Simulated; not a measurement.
G0W0 rungs for Rb2CdSe2O6 (R-3m).

```
Rb Cd Se O
1.0
     2.87515    1.65997    6.55617
    -2.87515    1.65997    6.55617
     0.00000   -3.31994    6.55617
Rb Cd Se O
2 1 2 6
Direct
  0.80227 0.80227 0.80227
  0.19773 0.19773 0.19773
  0.00000 0.00000 0.00000
  0.62585 0.62585 0.62585
  0.37415 0.37415 0.37415
  0.74481 0.27652 0.74481
  0.74481 0.74481 0.27652
  0.27652 0.74481 0.74481
  0.25519 0.72348 0.25519
  0.72348 0.25519 0.25519
  0.25519 0.25519 0.72348
```

Geometry: measured cell, ions relaxed with PBE. The runs that relaxed it are not among those shown.

Runs so far (start PBE, PAW set soft_1 files, 2×2×2 mesh). Times are wall times on 1 × NVIDIA H100 80GB HBM3 (shared by 6 runs) with 2 threads of AMD EPYC 7R13 (Zen 3), shared host, good to a factor of about two.

| bands summed | cutoff (eV) | gap on the mesh (eV) | time |
| --- | --- | --- | --- |
| 203 | 50 | 5.849 | 9.9 s |
| 479 | 100 | 5.763 | 6.4 s |
| 836 | 150 | 5.834 | 21 s |

What should the next rung give, with 1444 bands and screening to 220 eV, and where is the limit?

The error falls about as one over the bands when the cutoff rises with them. A line through the two highest rungs given predicts 5.873 eV; the run gave 5.886 eV, close to it. The two highest rungs put the limit near 5.958 eV, the pair below near 5.928 eV; their difference is a rough measure of what is unsettled in bands and cutoff; the mesh is a separate error.

Gaps are over the mesh's points; an edge off the mesh would be missed. Limits: not at the basis limit; d shell near the gap, gap tends to lie low; no spin-orbit coupling; coarse k mesh.

[Paths, hosts, dates, memory and timing lines, banners, echoed tables and standing remarks are left out of the program output.]

[Logs are printed without paths, hosts, clocks, repeated set-up lines and the standing remarks that a program may print on its own settings, such as how far it seeks lower states.]

[Runs of the session that timed out or met a known fault of the program may be left out.]

[Cells called generated may have been cut or substituted from an entry of the Crystallography Open Database or the Materials Project.]

[Hosts, paths, dates, database ids (printed as entryN), source tags and the programs' standing remarks are cut or masked in the printed files.]
